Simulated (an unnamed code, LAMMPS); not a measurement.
# Aqueous NH4+ and HSO4-, 4.9 mol of salt per kg of water at 330 K (179 atoms): cheaper and dearer calculations compared

One fixed geometry of aqueous NH4+ and HSO4-, 4.9 mol of salt per kg of water at 330 K (179 atoms) is solved on a ladder of settings. A setting counts as converged where the r.m.s. difference of forces stays under 1 % of the r.m.s. force.

Method: Kohn-Sham DFT, PBE+D4, PAW (set soft_2), plane waves, in the unnamed code.

This is a report of a sequence of runs, with most program output left out.

**1. Starting point**

The cell holds 179 atoms: 61 O, 4 S, 110 H and 4 N. Cell: a = 11.956 Å, b = 11.956 Å, c = 11.956 Å, α = 90.0°, β = 90.0°, γ = 90.0°. 45 H2O, 4 NH4+, 4 HSO4- placed at random, at 1.24 g/cm³; overlaps pushed apart, then 10 ps at 420 K with MMFF94 bonds, angles, torsions, charges and radii (Halgren, J. Comput. Chem. 17, 490 (1996)) in harmonic and 12-6 forms; SPC/E water (Berendsen, Grigera and Straatsma, J. Phys. Chem. 91, 6269 (1987)). Snapshot after 20 ps at 330 K and fixed volume.

What the set-up can't give: The network of contacts between molecules at the start is that of the classical potential that made the cell, and needn't be the one that DFT or experiment would give. The concentration wasn't checked against solubility and may exceed it. The density was typed from a rule of thumb and may lie off the real one at this temperature. Only the Γ point is sampled, in a cell whose shortest periodic width is 12 Å.

**2. The classical run that made the cell**

A classical potential makes the cell.

This step: classical MD, MMFF94 bonds, angles, torsions, charges and radii (Halgren, J. Comput. Chem. 17, 490 (1996)) in harmonic and 12-6 forms; SPC/E water (Berendsen, Grigera and Straatsma, J. Phys. Chem. 91, 6269 (1987)) (LAMMPS 22 Jul 2025 - Update 4).

Contents of in.lmp:

```
# aqueous NH4+ and HSO4-, 4.9 mol of salt per kg of water
units real
atom_style full
boundary p p p
bond_style harmonic
angle_style harmonic
dihedral_style opls
improper_style harmonic
special_bonds lj 0 0 0.5 coul 0 0 0.75
read_data data.lmp
neigh_modify delay 0 every 1 check yes one 4000
comm_modify cutoff 12.0
timestep 0.5
thermo_style custom step time temp pe press density
thermo_modify norm yes
# push overlapping molecules apart
pair_style soft 2.6
pair_coeff * * 0.0
variable a equal ramp(1,60)
fix ad all adapt 1 pair soft a * * v_a
velocity all create 420 38066 mom yes dist gaussian
fix lim all nve/limit 0.03
fix lan all langevin 420 420 50 38067 zero yes
thermo 1000
run 3000 post no
unfix ad
pair_style lj/cut/coul/long 9.0
pair_modify mix arithmetic tail yes
pair_coeff 1 1 0.0763 3.0430   # O
pair_coeff 2 2 0.2681 3.4180   # S
pair_coeff 3 3 0.0763 3.0960   # O
pair_coeff 4 4 0.0100 1.2000   # H
pair_coeff 5 5 0.0721 3.3270   # N
pair_coeff 6 6 0.1553 3.1660   # O
# [... 20 lines left out ...]
compute msd all msd com yes
thermo 5000
fix md all nvt temp 330 330 100
run 20000 post no
print "== T330: mean square displacement over the hold $(c_msd[4]:%.2f) A^2"
unfix md
uncompute msd
write_dump all custom T330.dump id type xs ys zs modify sort id
```

Command:

```console
$ lmp -in in.lmp -log none -nocite
```

The input also reads data.lmp (atoms, bonds and types; not printed here).

**3. Plane-wave single point**

The first run fixes the reference, at a cutoff of 420 eV.

Contents of input.yaml:

```yaml
crystal:
  lattice:
    - [11.956, 0.0, 0.0]
    - [0.0, 11.956, 0.0]
    - [0.0, 0.0, 11.956]
  atoms:
    - { symbol: O, position: [0.40903, 0.82411, 0.2644] }
    - { symbol: S, position: [0.4929, 0.77138, 0.3538] }
    - { symbol: O, position: [0.57009, 0.70945, 0.28503] }
    - { symbol: O, position: [0.41319, 0.70625, 0.41442] }
    - { symbol: O, position: [0.53327, 0.8659, 0.41928] }
    - { symbol: H, position: [0.34648, 0.84338, 0.31231] }
    - { symbol: O, position: [0.27478, 0.81545, 0.81181] }
    - { symbol: S, position: [0.3819, 0.88014, 0.85316] }
    - { symbol: O, position: [0.39682, 0.84696, 0.96835] }
    - { symbol: O, position: [0.3533, 0.992, 0.83101] }
    - { symbol: O, position: [0.46322, 0.83251, 0.78204] }
    - { symbol: H, position: [0.28469, 0.81291, 0.72785] }
    - { symbol: O, position: [0.13779, 0.99864, 0.84223] }
    - { symbol: S, position: [0.09269, 0.08901, 0.76031] }
    - { symbol: O, position: [0.00552, 0.1434, 0.82947] }
    - { symbol: O, position: [0.04751, 0.02162, 0.67311] }
    - { symbol: O, position: [0.19191, 0.15022, 0.73105] }
    - { symbol: H, position: [0.21479, 0.00996, 0.83404] }
    - { symbol: O, position: [0.15456, 0.77151, 0.25671] }
    - { symbol: S, position: [0.13654, 0.86507, 0.3579] }
    - { symbol: O, position: [0.04924, 0.93968, 0.32427] }
    - { symbol: O, position: [0.23983, 0.91998, 0.35349] }
    - { symbol: O, position: [0.11358, 0.79663, 0.45209] }
    - { symbol: H, position: [0.18758, 0.81525, 0.19674] }
    - { symbol: "N", position: [0.05559, 0.80437, 0.91694] }
    - { symbol: H, position: [0.10952, 0.74386, 0.94774] }
    - { symbol: H, position: [0.02534, 0.84949, 0.98759] }
    - { symbol: H, position: [0.00051, 0.77926, 0.85349] }
    - { symbol: H, position: [0.11106, 0.86278, 0.89368] }
    - { symbol: "N", position: [0.84438, 0.46551, 0.4931] }
    - { symbol: H, position: [0.92608, 0.49132, 0.48526] }
    - { symbol: H, position: [0.84535, 0.3923, 0.44635] }
    [... 141 atom lines left out ...]
    - { symbol: O, position: [0.48046, 0.07106, 0.46497] }
    - { symbol: H, position: [0.39836, 0.07763, 0.47953] }
    - { symbol: H, position: [0.49843, 0.99283, 0.44143] }
    - { symbol: O, position: [0.86553, 0.6947, 0.11647] }
    - { symbol: H, position: [0.78562, 0.70398, 0.09355] }
    - { symbol: H, position: [0.90619, 0.76699, 0.10569] }
kpoints:
  mp_grid: { grid: [1, 1, 1] }
hamiltonian:
  xc: pbe
  dispersion: d4
scf:
  occupations: { method: gaussian, width: 0.05 }
output:
  forces: true
  stress: true
  populations: true
  dos:
    method: { smearing: { sigma: 0.15 } }
    de: 0.1
    projected: { site_lists: { H: [H], "N": ["N"], O: [O], S: [S] } }
  eigenvalues: true
  write_density: true
  write_potential: true
  volumetric_format: npy
  elf: true
```

Command:

```console
$ dft run input.yaml --threads 8 --pin off --max-ram 15872MiB --backend cpu --events-out ev --progress --plain --runs-dir out
```

Run time: 21 s. Hardware: 8 threads of Arm Neoverse V1, shared host; peak memory 2.3 GiB; 2.7 min of CPU time.

The program notes that the exchange-correlation potential is rough where the density is thin.

Read from the output:

| Property | Result |
| --- | --- |
| free energy | -41523.2808 eV |
| free energy per atom | -231.9736 eV/atom |
| SCF cycles | 9 |
| pressure | 0.5244 GPa |
| r.m.s. force component | 0.8213 eV/Å |
| longest force | 4.663 eV/Å |
| Fermi energy | 0.9259 eV |
| gap (highest filled to lowest empty level) | 4.049 eV |
| spilling of the projection | 0.01357 |

The r.m.s. force component of 0.82 eV/Å and the pressure of 0.52 GPa set the scale for the differences below.

**4. Dispersion D3(BJ)**

One dispersion term is swapped for another; the reference holds D4. Such a term doesn't depend on the density, so the levels stay.

This step: Kohn-Sham DFT, PBE+D3(BJ), PAW (set soft_2), plane waves (unnamed code).

Edit input.yaml of step 3 so:

```diff
@@ -11,3 +11,3 @@
   xc: pbe
-  dispersion: d4
+  dispersion: d3bj
 scf:
@@ -23,5 +23 @@
   eigenvalues: true
-  write_density: true
-  write_potential: true
-  volumetric_format: npy
-  elf: true
```

It took 18 s on 8 threads; peak memory 2.3 GiB; 2.2 min of CPU time.

Forces differ from the reference by 8.1 meV/Å r.m.s., 0.99 % of their size; the pressure by -0.024 GPa.

**5. Support functions low**

With localised support functions most steps grow linearly with size, though the diagonalisation grows faster unless the density matrix is cut; this run measures error and cost at this size.

This step: Kohn-Sham DFT, PBE+D4, PAW (set soft_2), localised support functions (low) (unnamed code).

Edit input.yaml of step 4 so:

```diff
@@ -11,5 +11,7 @@
   xc: pbe
-  dispersion: d3bj
+  dispersion: d4
 scf:
   occupations: { method: gaussian, width: 0.05 }
+  eigensolver: { kind: { support_functions: { accuracy: low } } }
+  max_iter: 150
 output:
```

Wall time 90 s (8 threads); peak memory 3.7 GiB.

The program notes that the band table was not solved further than the SCF left it and it switched symmetry off.

Keys that differ from the reference: support_functions.accuracy = "low" and scf.max_iter = 150.

Forces differ from the reference by 12 meV/Å r.m.s., 1.4 % of their size, over a tolerance of 1 %; the energy by -5.9 meV/atom and the pressure by -0.076 GPa. It took 90 s and 11 cycles; the reference's time can't be set against it, since the two runs asked for unlike analyses.

**6. Spin polarised**

Spin is switched on, but no starting moments are typed.

This step: Kohn-Sham DFT, PBE+D4, PAW (set soft_2), plane waves (unnamed code).

Edit input.yaml of step 5 so:

```diff
@@ -14,4 +14,3 @@
   occupations: { method: gaussian, width: 0.05 }
-  eigensolver: { kind: { support_functions: { accuracy: low } } }
-  max_iter: 150
+  lower_state_search: "off"
 output:
@@ -25 +24,3 @@
   eigenvalues: true
+magnetization:
+  spin_polarized: true
```

Run time: 24 s. Hardware: 8 threads; peak memory 2.7 GiB; 2.9 min of CPU time.

The program notes that spin was on with no starting moments.

Keys that differ from the reference: magnetization.spin_polarized = true and scf.lower_state_search = "off".

Forces differ from the reference by 0.018 meV/Å r.m.s., 0.0023 % of their size. The run ended on the unpolarised solution; from a start without moments that doesn't show that none is preferred.

Read from the output:

* free energy: -41523.2808 eV
* free energy per atom: -231.9736 eV/atom
* SCF cycles: 12
* pressure: 0.5243 GPa
* r.m.s. force component: 0.8213 eV/Å
* longest force: 4.663 eV/Å
* Fermi energy: 0.9259 eV
* gap (highest filled to lowest empty level): 4.049 eV
* spilling of the projection: 0.01357

Length of the force by element and coordination:

```
element  coordination  atoms  mean length of the force (eV/Å)  spread  least  most
      H           all    110                             1.13   0.399  0.237  3.46
      N           all      4                             2.43    1.16   1.00  4.06
      O           all     61                             1.13   0.965  0.108  4.66
      O             1     12                             2.48    1.33  0.692  4.66
      O             2     49                            0.796   0.414  0.108  2.30
      S           all      4                             3.14   0.802   2.23  4.18
```

Löwdin charges by element and coordination (they lack the spilled electrons, 0.039 e an atom on average):

```
element  coordination  atoms  mean charge (e)  spread   least    most
      H           all    110            0.382  0.0165   0.333   0.412
      N           all      4           -0.502  0.0238  -0.536  -0.472
      O           all     61           -0.706  0.0266  -0.763  -0.630
      O             1     12           -0.732  0.0214  -0.763  -0.681
      O             2     49           -0.699  0.0237  -0.739  -0.630
      S           all      4             2.53  0.0155    2.51    2.55
```

Density of states as counts of states in windows of 1 eV (from the Fermi level), total and the larger projections:

```
from (eV)  to (eV)  total up  total down   O p   H s  O s
      -14      -13       0.9         0.9   0.9   0.2  0.5
      -13      -12       2.4         2.4   2.2   0.5  1.2
      -12      -11       2.3         2.3   2.6   0.6  0.7
      -11      -10       7.6         7.6   8.6   2.7  1.2
      -10       -9      22.0        22.0  25.7  11.4  1.2
       -9       -8      32.7        32.7  37.0  16.8  1.5
       -8       -7       9.3         9.3  11.9   2.9  1.3
       -7       -6      11.9        11.9  20.2   1.4  1.4
       -6       -5      25.8        25.8  43.1   2.9  3.6
       -5       -4      23.6        23.6  41.5   1.5  2.7
       -4       -3      33.3        33.3  64.2   0.5  0.8
       -3       -2      22.3        22.3  43.8   0.2  0.1
       -2       -1       0.8         0.8   1.5   0.0  0.0
       -1        1       0.0         0.0   0.0   0.0  0.0
        1        2       0.3         0.3   0.0   0.4  0.1
        2        3       0.7         0.7   0.1   0.8  0.3
        3        4       7.6         7.6   2.2   6.8  2.1
        4        5      12.0        12.0   3.1  10.7  2.7
```

Between -26 and -14 eV lie 122 more states.

The levels nearest the highest filled one (over half full), pooled over k-points and spins:

```
level less the highest filled one (eV)  occupation
                                -0.185           1
                                -0.185           1
                               -0.0879           1
                               -0.0879           1
                                     0           1
                                     0           1
                                  4.05           0
                                  4.05           0
                                  5.23           0
                                  5.23           0
                                  5.33           0
                                  5.33           0
```

**7. Support functions high**

The cell is solved in localised support functions. Besides, the program derives a nominal cutoff of 631 eV for this run, against the reference's 420.

This step: Kohn-Sham DFT, PBE+D4, PAW (set soft_2), localised support functions (high) (unnamed code).

Edit input.yaml of step 6 so:

```diff
@@ -14,3 +14,4 @@
   occupations: { method: gaussian, width: 0.05 }
-  lower_state_search: "off"
+  eigensolver: { kind: { support_functions: { accuracy: high } } }
+  max_iter: 150
 output:
@@ -24,3 +25 @@
   eigenvalues: true
-magnetization:
-  spin_polarized: true
```

The job ended after 5.9 min (8 threads; peak memory 10 GiB; 46 min of CPU time).

Keys that differ from the reference: support_functions.accuracy = "high" and scf.max_iter = 150.

Forces differ from the reference by 12 meV/Å r.m.s., 1.4 % of their size, over a tolerance of 1 %; the energy by -5.9 meV/atom and the pressure by -0.077 GPa. It took 5.9 min and 19 cycles; the reference's time can't be set against it, since the two runs asked for unlike analyses.

**8. Functional BLYP+D4**

BLYP pairs Becke exchange with LYP correlation, a common choice for molecules and liquids; it tends to underbind solids.

This step: Kohn-Sham DFT, BLYP+D4, PAW (set soft_2), plane waves (unnamed code).

input.yaml, the sections that differ from step 7:

```yaml
hamiltonian:
  xc: blyp
  dispersion: d4
scf:
  occupations: { method: gaussian, width: 0.05 }
output:
  forces: true
  stress: true
  populations: intrinsic
  dos:
    method: { smearing: { sigma: 0.08 } }
    de: 0.1
    projected: { site_lists: { H: [H], "N": ["N"], O: [O], S: [S] } }
  eigenvalues: true
# crystal, kpoints: as in step 7
```

Wall time 3.2 min (8 threads); peak memory 2.4 GiB.

Residual by cycle:

cycle, log10 residual and a bar from the least value:
```
        1        3.1 #####################
        4        3.5 ##############################
        6        2.2 ######
        9        1.9 
       12        2.7 ##############
       14        2.8 ################
       17        2.6 ############
       19        2.3 #######
       22        2.7 ##############
       25        2.4 ##########
       27        2.7 ###############
       30        2.3 ########
```

The run was cut off at its time limit.

After 30 cycles the residual stands at 204.

The program's message: “Error: SIGTERM received: cancelled by the caller after 30 completed SCF iterations”

The SCF had stalled; other mixing or a wider smearing would be the next things to try.

**9. Functional PBE0+D4**

PBE0 mixes in a quarter of exact exchange at all ranges. Besides, the parameters of the dispersion term change with the functional.

This step: Kohn-Sham DFT, PBE0+D4, PAW (set soft_2), plane waves (unnamed code).

Edit input.yaml of step 8 so:

```diff
@@ -10,3 +10,3 @@
 hamiltonian:
-  xc: blyp
+  xc: pbe0
   dispersion: d4
@@ -19,3 +19,3 @@
   dos:
-    method: { smearing: { sigma: 0.08 } }
+    method: { smearing: { sigma: 0.1 } }
     de: 0.1
```

It took 4.5 min on 8 threads; peak memory 5.8 GiB.

The program notes that the exchange threshold is loose for the stress and the SCF threshold is loose for the stress.

Forces differ from the reference by 382 meV/Å r.m.s., 47 % of their size; the pressure by -3.0 GPa and the gap by +2.7 eV. It took 4.5 min and 17 cycles; the reference's time can't be set against it, since the two runs asked for unlike analyses.

**10. Changed: scf.occupations.method = "cold" and scf.occupations.width = 0.025**

Changed here: scf.occupations.method = "cold" and scf.occupations.width = 0.025.

This step: Kohn-Sham DFT, PBE+D4, PAW (set soft_2), plane waves (unnamed code).

input.yaml, the sections that differ from step 9:

```yaml
hamiltonian:
  xc: pbe
  dispersion: d4
scf:
  occupations: { method: cold, width: 0.025 }
output:
  forces: true
  stress: true
  populations: true
  dos:
    method: { smearing: { sigma: 0.1 } }
    de: 0.1
    projected: { site_lists: { H: [H], "N": ["N"], O: [O], S: [S] } }
  eigenvalues: true
# crystal, kpoints: as in step 9
```

Wall time 19 s (8 threads); peak memory 2.3 GiB.

Forces differ from the reference by 0.001 meV/Å r.m.s., 1.0e-4 % of their size. The change had no effect here: energy, forces and cycles are those of the reference.

Runs without a result: functional BLYP+D4 (cut at the time limit).

**11. Cost against change**

Differences are against the plane-wave reference (Kohn-Sham DFT, PBE+D4, PAW (set soft_2), plane waves), whose r.m.s. force component is 0.821 eV/Å. Energies are set beside the reference only for runs with its functional, potentials and electron count. Times are for 8 threads of Arm Neoverse V1, shared host. The reference's time includes ELF and grids, which some other runs skip.

```
                                                              run  Δ force, r.m.s. (meV/Å)  share of r.m.s. force (%)  Δ energy (meV/atom)  Δ pressure (GPa)  Δ gap (eV)  cycles     time  host memory (GiB)
                                                        reference                        -                          -                    -                 -           -       9     21 s                2.3
                                                dispersion D3(BJ)                     8.10                      0.987                    -           -0.0239           0       9     18 s                2.3
                                            support functions low                     11.8                       1.44                -5.86           -0.0757     -5.0e-4      11     90 s                3.7
                                                 spin polarised §                    0.018                     0.0023                    0           -1.0e-4           0      12     24 s                2.7
                                           support functions high                     11.6                       1.41                -5.90           -0.0768       0.001      19  5.9 min                 10
                                               functional PBE0+D4                      382                       46.6                    -             -2.98        2.65      17  4.5 min                5.8
scf.occupations.method = "cold" and scf.occupations.width = 0.025                    0.001                     1.0e-4                    0                 0           0       9     19 s                2.3
```

§ No starting moments were typed, so this run doesn't test for magnetism.

(Continued in part 2 of 2.)

[Logs are printed without paths, hosts, clocks, repeated set-up lines and the standing remarks that a program may print on its own settings, such as how far it seeks lower states.]

[Hosts, paths, dates, database ids (printed as entryN), source tags and the programs' standing remarks are cut or masked in the printed files.]

[The MMFF94 radii named for the starting cell were scaled by 0.96; in molecules described by MMFF94, hydrogen bound to N, O or S took a small fixed 12-6 site in their place.]
